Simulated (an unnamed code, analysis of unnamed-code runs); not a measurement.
# The vacancy V_B in BN (P6_3/mmc) at charge −1, part 2 of 2

How does the lattice of BN (P6_3/mmc) respond to V_B at charge −1, and which states lie at the filling edge? The model is a cell of 128 host atoms with 1 B taken out.

unnamed code; plane-wave PAW DFT, PBEsol; relaxation and single points of a defect supercell at fixed charge in a uniform background.

So far: Set-up; Relaxation, PBEsol.

## (3) Levels and charges at this geometry

Level of this step: plane-wave PAW DFT, PBEsol; single point of a charged defect supercell on the structure relaxed with PBEsol (unnamed code).

This run also reports how far each state near the gap is spread, and the spin density at the nuclei.

The input, qm1_M2.point/input.yaml:

```yaml
crystal:
  checkpoint: "../qm1_M2.relax_smeared.run"
  host: checkpoint
total_charge: -1
basis:
  ecutwfc: 420
  xc_grid: 2
hamiltonian:
  xc: pbesol
kpoints:
  mp_grid: { grid: [1, 1, 1] }
magnetization:
  spin_polarized: true
  initial_magnetization: 2
  spin_locking: { lock_magnetization: hard }
scf:
  occupations: { method: fermi_dirac, width: 0.01 }
  max_iter: 60
output:
  forces: true
  eigenvalues: true
  charged_corrections:
    epsilon: [4.79, 4.79, 2.73]
    static_epsilon: [6.56, 6.56, 3.17]
    defect_position: [0.416667, 0.583333, 0.375]
  eigenstates: { localisation: true }
  populations: true
  efg: {}
  band_densities: [{ bands: [v1, v1] }, { bands: [c1, c1] }]
  write_density: true
  write_potential: true
  volumetric_format: npy
checkpoint:
  read: "../qm1_M2.relax_smeared.run"
  write: "../qm1_M2.point.run"
  compress: false
  write_wavefunctions: false
  write_every: 100000
```

Run with:

```
> dft run input.yaml --threads 4 --pin off --max-ram 14131MiB --backend cpu --events-out ev --progress --plain --runs-dir out
```

Numbers of over 12 decimals in the logs are rounded to 6 here.

What it wrote:

```text
[...]
crystal.checkpoint: the structure is that of <dir>, a `relax` run, at its step 7: its result, under pbesol at a charge of -1 e; 127 atoms read, 0 with a starting moment; crystal.structure_sha256 for this input is
[...]
Crystal: 127 atoms, lattice volume = 1157.414 Å³
Basis set: ecut = 420 eV, 22641 PW (Γ), exchange–correlation on 144×144×180 points (8 copies of the dense FFT grid, shifted against one another)
Bands: 383, of which v1, the nominal top of the filled ones, is band 255 counted from 1 (254 counted from 0)
Symmetry: 1 space group operations
[...]
k-points: 1
[...]
Stability of the state it starts from, as read at its close in the collinear treatment: not read negative (Ritz values of 1 − χ₀K, real part plus size of imaginary part, from 1.0 to 1.1, by its mixing steps under no symmetry); [...]
Starting moments: Σ|m| = 2 μB on 127 of 127 sites; this step starts from the density that it was given
[...]
SCF iter   1: F=—  HF=-33992.847964 eV  |F-HF|=—  |Δ(HF+E_count)|=         —  Δρ=4.90e-7 (↑4.47e-7 ↓4.90e-7)  dr2=8.02e-9  dr2_m=4.07e-10  M=2.000 μB ∫|m|=2.238 μB  β_m=0.30  ethr=4.96e-12  ⟨swp⟩=4.5  Hψ=1790  notcnv=0
[...]
SCF iter   2: F=-33992.847964 eV  HF=-33992.847964 eV  |F-HF|=3.63e-9  |Δ(HF+E_count)|=   2.52e-9  Δρ=3.61e-7 (↑3.24e-7 ↓3.61e-7)  dr2=4.44e-9  dr2_m=2.49e-10  M=2.000 μB ∫|m|=2.238 μB  ethr=1.57e-12  ⟨swp⟩=6.0  Hψ=2760  notcnv=0
SCF 1 converged in 2 iterations: F = -33992.847964 eV  dr2 = 4.44e-9
[...]
SCF converged after 2 iterations
[...]
Magnetization: 2.0000 μB (256.0000 up, 254.0000 down)
Absolute magnetization: 2.2413 μB (∫|ρ↑−ρ↓|, with the PAW one-centre terms)
[...]
Per-site moments (μB) at R_I (Å): [(1.8306768543078334e-6, 0.595740), (-0.00155017, 0.595161), (-4.99725522437044e-5, 0.596372), [... 124 left out ...]
Free energy (F): -33992.847964 eV
[...]
Internal energy: -33992.847964 eV  (E = F + TS)
E sigma→0 (E₀):  -33992.847964 eV
Fermi energy:    6.234992 (↑ 7.037160, ↓ 6.101873) eV
[...]
--- Forces (eV/Å), atoms counted from 1 ---
  atom   1  B     -0.00017621    -0.00011470    -0.00022728
  atom   2  B      0.00095769     0.00004275     0.00098742
  [... 7 atoms left out ...]
  atom  10  B     -0.00142819     0.00204641     0.00080719
  [... 7 atoms left out ...]
  atom  18  B      0.00129994    -0.00217620     0.00075654
  [... 23 atoms left out ...]
  atom  42  B      0.00162966     0.00194455     0.00092465
  [... 1 atom left out ...]
  atom  44  N      0.00009856    -0.00112165     0.00203402
  [... 6 atoms left out ...]
  atom  51  N     -0.00025288     0.00029463     0.00070401
  [... 5 atoms left out ...]
  atom  57  B      0.00270721     0.00077937     0.00030298
  [... 17 atoms left out ...]
  atom  75  N     -0.00086741     0.00039998     0.00074942
  [... 5 atoms left out ...]
  atom  81  B     -0.00117168    -0.00176836     0.00014042
  [... 1 atom left out ...]
  atom  83  N      0.00090673     0.00065979    -0.00017346
  [... 5 atoms left out ...]
  atom  89  B     -0.00216960    -0.00088201    -0.00013015
  [... 38 atoms left out ...]
  max |Σ_I F_I| component: 1.32e-5 eV/Å
--- PAW observables at the nuclei: V_zz in 10²¹ V/m², potentials from the cell's mean, atoms counted from 1 ---
  [... 18 lines on atoms farther from the defect left out ...]
  atom  10  B  V_zz =    +2.574679   η = 0.3161   by run symmetry: allowed
            electrostatic potential = -322.930705 V   contact ρ = 482.095340 e/Å³   contact ρ_s (e/Å³): all electrons -0.022213, valence -0.021902
  [... 14 lines on atoms farther from the defect left out ...]
  atom  18  B  V_zz =    +2.574656   η = 0.3161   by run symmetry: allowed
[...]
atom  42  B  V_zz =    +2.574622   η = 0.3161   by run symmetry: allowed
[...]
atom  44  N  V_zz =    +3.064877   η = 0.1000   by run symmetry: allowed
[...]
atom  51  N  V_zz =    +3.065407   η = 0.0999   by run symmetry: allowed
[...]
atom  57  B  V_zz =    +2.574585   η = 0.3161   by run symmetry: allowed
[...]
atom  75  N  V_zz =    +0.219437   η = 0.5886   by run symmetry: allowed
[...]
atom  81  B  V_zz =    +2.574650   η = 0.3161   by run symmetry: allowed
[...]
atom  83  N  V_zz =    +3.065290   η = 0.0999   by run symmetry: allowed
[...]
atom  89  B  V_zz =    +2.574712   η = 0.3160   by run symmetry: allowed
[...]
F Makov-Payne    = n/a  (the rows are of the electrons' constant alone; dft place-levels tells what screens the charge)
[...]
--- Band table (eV) ---
[...]
--- Löwdin populations: 127 sites ---
  site symbol       q [e]    m [muB]
     0      B      2.6226    -0.0000
     1      B      2.6440    -0.0053
  [... 7 atoms left out ...]
     9      B      2.6732    -0.0232
  [... 7 atoms left out ...]
    17      B      2.6732    -0.0232
  [... 23 atoms left out ...]
    41      B      2.6732    -0.0232
  [... 1 atom left out ...]
    43      N      5.2756     0.6118
  [... 6 atoms left out ...]
    50      N      5.2756     0.6118
  [... 5 atoms left out ...]
    56      B      2.6732    -0.0232
  [... 17 atoms left out ...]
    74      N      5.3395     0.0175
  [... 5 atoms left out ...]
    80      B      2.6732    -0.0232
  [... 1 atom left out ...]
    82      N      5.2756     0.6118
  [... 5 atoms left out ...]
    88      B      2.6732    -0.0232
  [... 38 atoms left out ...]
  spilling = 0.007066 (of n_electrons = 510.000000)
--- Band densities, each state counted as filled ---
  window                                       electrons  max residual (eV)  cut levels
  bands: [v1, v1]                    1.000000 + 1.000000             8.5e-6           2
  bands: [c1, c1]                    1.000000 + 1.000000             8.5e-6           2
```

Elapsed: 32 s, on 4 threads of Arm Neoverse V1, shared host; peak memory 2.4 GiB.

From eigenstates.tsv, first k-point; energies on the run's zero. The participation number counts the atoms that a state is spread over, of 127; bands count from 0.

| spin | band | energy (eV) | occupation | participation | largest share on | share |
| --- | --- | --- | --- | --- | --- | --- |
| down | 248 | 4.184 | 1.00 | 26.7 | N115 | 0.08 |
| down | 249 | 4.222 | 1.00 | 19.0 | N115 | 0.09 |
| down | 250 | 4.228 | 1.00 | 5.6 | N44 | 0.24 |
| down | 251 | 4.864 | 1.00 | 7.2 | N83 | 0.30 |
| down | 252 | 4.864 | 1.00 | 7.2 | N51 | 0.33 |
| down | 253 | 5.242 | 1.00 | 11.0 | N83 | 0.14 |
| down | 254 | 6.969 | 0.00 | 3.7 | N51 | 0.39 |
| down | 255 | 6.969 | 0.00 | 3.7 | N83 | 0.48 |
| down | 256 | 8.573 | 0.00 | 41.1 | B109 | 0.05 |
| down | 257 | 8.575 | 0.00 | 39.3 | B69 | 0.07 |
| down | 258 | 8.589 | 0.00 | 33.7 | B101 | 0.07 |
| up | 250 | 4.204 | 1.00 | 19.4 | N115 | 0.09 |
| up | 251 | 4.611 | 1.00 | 7.9 | N83 | 0.29 |
| up | 252 | 4.611 | 1.00 | 7.9 | N51 | 0.31 |
| up | 253 | 5.021 | 1.00 | 11.4 | N83 | 0.13 |
| up | 254 | 5.501 | 1.00 | 4.3 | N83 | 0.41 |
| up | 255 | 5.501 | 1.00 | 4.3 | N44 | 0.41 |
| up | 256 | 8.574 | 0.00 | 41.0 | B109 | 0.05 |
| up | 257 | 8.575 | 0.00 | 38.9 | B69 | 0.07 |
| up | 258 | 8.588 | 0.00 | 34.0 | B117 | 0.07 |
| up | 259 | 9.091 | 0.00 | 33.7 | B25 | 0.06 |
| up | 260 | 9.101 | 0.00 | 37.6 | B64 | 0.05 |

Under PBEsol at the zone centre alone, the highest filled state is spin up, spread over 4 of 127 atoms, and the lowest empty one, 1.47 eV above it, is spin down, spread over 4 of 127 atoms.

Löwdin populations of the atoms near the centre, and their excess over far atoms of the same element, which can also hold differences between inequivalent host sites (the log counts sites from 0):

| atom | distance from the centre (Å) | electrons | excess |
| --- | --- | --- | --- |
| N83 | 1.52 | 5.276 | -0.052 |
| N44 | 1.52 | 5.276 | -0.052 |
| N51 | 1.52 | 5.276 | -0.052 |
| B81 | 2.48 | 2.673 | 0.052 |
| B89 | 2.49 | 2.673 | 0.052 |
| B42 | 2.49 | 2.673 | 0.052 |
| B57 | 2.49 | 2.673 | 0.052 |
| B10 | 2.49 | 2.673 | 0.052 |

The largest moments in the atoms' spheres: N83 0.32, N51 0.32, N44 0.32, N20 0.03, N59 0.03, N115 0.03 μB.

Contact couplings A = (2/3) μ0 ge μB gN μN ρs / (2S h), for each element's most abundant magnetic isotope:

| atom | isotope | distance from the centre (Å) | contact spin density (e/Å³) | A (MHz) |
| --- | --- | --- | --- | --- |
| N44 | 14N | 1.52 | 1.79 | 42.9 |
| N83 | 14N | 1.52 | 1.79 | 42.9 |
| N51 | 14N | 1.52 | 1.79 | 42.9 |
| N4 | 14N | 3.83 | 0.143 | 3.4 |
| N20 | 14N | 3.83 | 0.143 | 3.4 |
| N36 | 14N | 3.83 | 0.143 | 3.4 |
| N59 | 14N | 3.83 | 0.143 | 3.4 |
| N115 | 14N | 3.83 | 0.143 | 3.4 |
| N123 | 14N | 3.83 | 0.143 | 3.4 |
| B18 | 11B | 2.49 | -0.0222 | -2.4 |

Spin density in the ab plane at fractional z = 0.375, through the centre, with atoms of B and N within 0.45 Å of it.

Ten even steps from '0' (-0.06 × 1e-1 e/Å³) to '9' (9.13 × 1e-1 e/Å³), each cell a mean:
```
0000000000000000000000000000
0000000000000000000000000000
0000000000000000000000100000
0000000000000000000000000000
0000000000000000000000000000
0000000001000000001000000000
0000000023110000123100000000
0000000256830016753100000000
0000000029610039400000000000
0000000012100022000000000000
0000000000000000000000000000
0000000000110000000000000000
0000000015720000000000000000
0000000028610000000000000000
0000000034000000000000000000
0000000242000000000000000000
0000000110000000000000000000
0000000000000000000000000000
0000000000000000000000000000
0000000000000000000000000000
0000000000000000000000000000
0000000000000000000000000000
0000000000000000000000000000
0000000000000000000000000000
```
Columns run along a (10.0 Å), rows up along b (10.0 Å). Atoms in or near the plane, at fractional coordinates: B at (0.17, 0.08), N at (0.08, 0.17), B at (0.17, 0.34), N at (0.08, 0.42), B at (0.17, 0.58), N at (0.08, 0.67), B at (0.17, 0.83), N at (0.08, 0.92), B at (0.42, 0.08), N at (0.33, 0.17), B at (0.42, 0.34), N at (0.33, 0.41), N at (0.33, 0.67), B at (0.42, 0.83) and more.

Valence density in the ab plane at fractional z = 0.375, through the centre, with atoms of B and N within 0.45 Å of it. It is the smooth field of the valence electrons, not physical close to the nuclei.

Ten even steps from '_' (0.1 e/Å³) to '@' (3.6 e/Å³), each cell a mean:
```
__::++##==..____::++##==..____::**##==..____::**##==..__
::##@@@@==....::**@@@@==....::**@@@@==....::**@@@@==....
++%%@@**--..::++%%%%**--..::++%%@@**--..::==%%@@**--..::
--==----....::--------....::--------....::--------....::
____..........____..::......____..........____..........
____..----..______::==--..______..==--..______..----..__
__::++##==..____::**%%--______..++%%++..____::++##==..__
::##@@@@==....--##@@%%::____..++@@@@++....::**@@@@==....
++%%@@**--..--++%%##--______::**@@##--::::==%%@@**--..::
------::....::----..________..::----....::--------....::
____..........__________________..........____..........
____..----..____________________..----..______..----..__
__::++##==..____..--==::______::++##==..____::++##==..__
::##@@@@==....::**@@%%==....::**@@@@==....::**@@@@==....
++%%@@**--..::++@@@@##--..::++%%@@##--..::++%%@@**--..::
--==----....--======--....::--==----....::--==----....::
____........................____..........____..........
____..----..______..----..______..----..______..----..__
__::++##==..____::++##==..____::++##==..____::**##==..__
::**@@@@==....::**@@@@==....::**@@@@==....::##@@@@==....
++%%@@**--..::++%%@@##--..::++%%@@**--..::++%%@@**--..::
--==----....::--==----....::--==----....::--==----....::
____..........____..........____..........____..........
____..----..______..----..______..----..______..----..__
```
Columns run along a (10.0 Å), rows up along b (10.0 Å). Atoms in or near the plane, at fractional coordinates: B at (0.17, 0.08), N at (0.08, 0.17), B at (0.17, 0.34), N at (0.08, 0.42), B at (0.17, 0.58), N at (0.08, 0.67), B at (0.17, 0.83), N at (0.08, 0.92), B at (0.42, 0.08), N at (0.33, 0.17), B at (0.42, 0.34), N at (0.33, 0.41), N at (0.33, 0.67), B at (0.42, 0.83) and more.

Electrostatic potential energy in the ab plane at fractional z = 0.375, through the centre, with atoms of B and N within 0.45 Å of it. With pseudopotentials it is smooth inside the atoms' cores, unlike the true potential.

Values in eV, 13 rows by 16 columns, each cell a mean:
```
 -4 -40 -20   4  -4 -41 -20   4  -4 -41 -21   4  -4 -40 -21   4
-22 -36 -29 -30 -22 -35 -28 -29 -22 -35 -29 -28 -21 -35 -30 -30
  4  -7 -39 -14   5  -7 -40 -14   5  -8 -40 -13   5  -7 -39 -14
  2 -26 -17   5   0 -31 -14   8   6 -25 -23   5   2 -26 -17   5
-24 -47 -22 -20 -27 -42   0  10 -11 -46 -27 -19 -23 -47 -24 -20
  0  -8 -45 -25   2   7  10  10   6  -9 -46 -23   0 -10 -46 -24
  5 -14 -15   5   8  -3   0   9   6 -14 -16   5   5 -14 -15   4
-20 -53 -21 -10 -19 -53 -19 -10 -19 -53 -21 -10 -20 -53 -21 -10
 -8 -14 -44 -32 -12 -18 -45 -32  -7 -14 -45 -32  -8 -14 -45 -32
  6  -7 -18   2   7  -7 -18   2   6  -8 -20   2   6  -8 -19   2
-12 -50 -21  -1 -11 -51 -21  -1 -12 -51 -21  -1 -12 -50 -21  -1
-16 -24 -38 -35 -16 -24 -38 -35 -16 -23 -38 -35 -16 -23 -38 -35
  6  -6 -28  -5   6  -6 -28  -5   6  -6 -29  -4   6  -6 -28  -4
```
Columns run along a (10.0 Å; values clipped at the 3rd and 97th percentile), rows up along b (10.0 Å). Atoms in or near the plane, at fractional coordinates: B at (0.17, 0.08), N at (0.08, 0.17), B at (0.17, 0.34), N at (0.08, 0.42), B at (0.17, 0.58), N at (0.08, 0.67), B at (0.17, 0.83), N at (0.08, 0.92), B at (0.42, 0.08), N at (0.33, 0.17), B at (0.42, 0.34), N at (0.33, 0.41), N at (0.33, 0.67), B at (0.42, 0.83) and more.

From the caveats of place-levels on the PBEsol run of this state at the zone centre alone, each cut to its opening words:

- charge −1 (2 μB): it parts from the run at its places by a charge that spreads by about 1.9 Å along one vector (1.5 Å or more is wide), by its potential at epsilon [4.79, 4.79, [...]
- charge −1 (2 μB): its only k-point is the zone centre, where a defect's energies can be off by tenths of an eV or more
- charge −1 (2 μB): the far atoms show a dipole or second moment of the defect's charge, for which the correction takes or leaves out 0.066 eV: further moments aren't read, and [...]

## (4) Results

```
charge                                                                 : −1
total moment                                                           : 2.00 μB, locked in the input
energy gained in the first finished relaxation of this state as set up : 6.94 eV, from the randomly displaced start
largest displacement from the ideal sites                              : 0.08 Å
atoms nearest to the centre                                            : N 1.52, N 1.52, N 1.52, B 2.48, B 2.49, B 2.49, B 2.49, B 2.49, B 2.49 Å
highest filled state at the first k-point                              : spin up, spread over 4 of 127 atoms
lowest empty state at the first k-point                                : 1.47 eV above it, spin down, spread over 4 of 127 atoms
largest contact hyperfine coupling                                     : 43 MHz (14N, N44)
```

What this shows: At charge −1 the cell relaxes by 6.94 eV from its start (a figure that depends in part on that start) in its first finished relaxation; after the last one (PBEsol) atoms stand up to 0.08 Å from the ideal sites; at the first k-point the highest filled state is spread over 4 of 127 atoms and the lowest empty one lies 1.47 eV above it. place-levels (PBEsol) holds charge −1 at 2 μB. The energy fell by 6.945 eV from the randomly displaced start; against the sites as typed, N51 ends farthest off, by 0.08 Å. Against a neutral run at the same places, place-levels reads the difference in charge as wide (1.92 Å where it is widest against the cell, wide from 1.50 Å); the carrier so read can be that of either run. Limits: sampling at the zone centre alone can move energies of charged and open-shell states by tenths of an eV or more in cells of this size; PBEsol makes the gap too small and tends to spread out bound carriers.

[Logs are printed without paths, hosts, clocks, repeated set-up lines and the standing remarks that a program may print on its own settings, such as how far it seeks lower states.]

[Hosts, paths, dates, database ids (printed as entryN), source tags and the programs' standing remarks are cut or masked in the printed files.]

[A defect's name tells the site on which it was built; relaxed atoms can leave that site.]

[For some hosts the program warned that the k-mesh of the response run may be too coarse for force constants and the static dielectric constant; such warnings are not shown here.]
